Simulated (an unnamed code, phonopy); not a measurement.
## K: static energy against volume, fitted and tested on a withheld row

The database entry behind the starting cell lists a temperature near 5 K, so it need not match the best structure at ambient conditions.

System: K, 1 K in the cell, space group Im-3m. From the study “Quasi-harmonic thermodynamics of K (Im-3m)”.

Method: DFT PBEsol, scalar-relativistic, plane waves, PAW (unnamed code). C_P at room temperature is 112 % of the classical 3R an atom; C_V is 102 %, and the rest is expansion work. In this metal the study includes the electrons' free energy, which adds a term that grows with temperature, so the heat capacities need not level off at 3R.

Results; the value marked ? is withheld:

```csv
volume (Å³/atom),static energy (meV/atom)
70.92,0.00
71.989,0.19
73.432,?
74.721,2.19
76.033,3.86
77.368,5.96
```

Choose a law, fit it, and give the withheld static energy (volume = 73.432 Å³/atom).

**Law.** Energy against volume follows the Birch–Murnaghan form, which is a polynomial in the Eulerian strain: second order (which fixes B′ at 4), a parabola in t = (V/74.721)^(−2/3) − 1. In symbols, E = c0 + c1 t + c2 t², with static energy in meV/atom.

**Fit.** Least squares on 5 rows gives c0 = 2.1943, c1 = -123.953 and c2 = 1752.43.

```csv
volume (Å³/atom),t,computed,fit,computed − fit
70.92,0.035419,0.00,0.002,-0.002
71.989,0.025143,0.19,0.186,0.004
74.721,0,2.19,2.194,-0.004
76.033,-0.011537,3.86,3.858,0.002
77.368,-0.022941,5.96,5.960,0.000
```

The slope vanishes at t = 0.03537, so the minimum lies at V = 74.721 × (1 + t)^(−3/2) = 70.93 Å³/atom. There B = V d²E/dV² = (4/9)(1 + t)² (d²E/dt²) / V = 3.77 GPa.

**Prediction.** At volume = 73.432 Å³/atom, t = 0.011668, so the law predicts 0.987 meV/atom. The computed value is 0.99 meV/atom, within one unit of its last digit of the prediction. The row lies between fitted rows, so this is an interpolation. The miss is of the size of the rounding of the printed values.

Measured cost of this study's runs, whether or not they are used above (unnamed code, PBEsol, K, 1 atom), all on 4 threads of Arm Neoverse V2, shared host:

| run | k-mesh | cutoff | q-mesh | runs | wall time |
| --- | --- | --- | --- | --- | --- |
| SCF | 6×6×6 | 420 eV | – | 1 | 3.3 s |
| cell relaxation | 12×12×12 | 420 eV | – | 2 | 1.5 to 2.7 s each |
| cell relaxation | 12×12×12 | 550 eV | – | 1 | 2.1 s |
| DFPT phonons and thermal expansion | 12×12×12 | 550 eV | 4×4×4 | 1 | 18 min |

[Logs are printed without paths, hosts, clocks, repeated set-up lines and the standing remarks that a program may print on its own settings, such as how far it seeks lower states.]

[Hosts, paths, dates, database ids (printed as entryN), source tags and the programs' standing remarks are cut or masked in the printed files.]

[A step with changed settings may run another functional than the one named; its input shows which.]
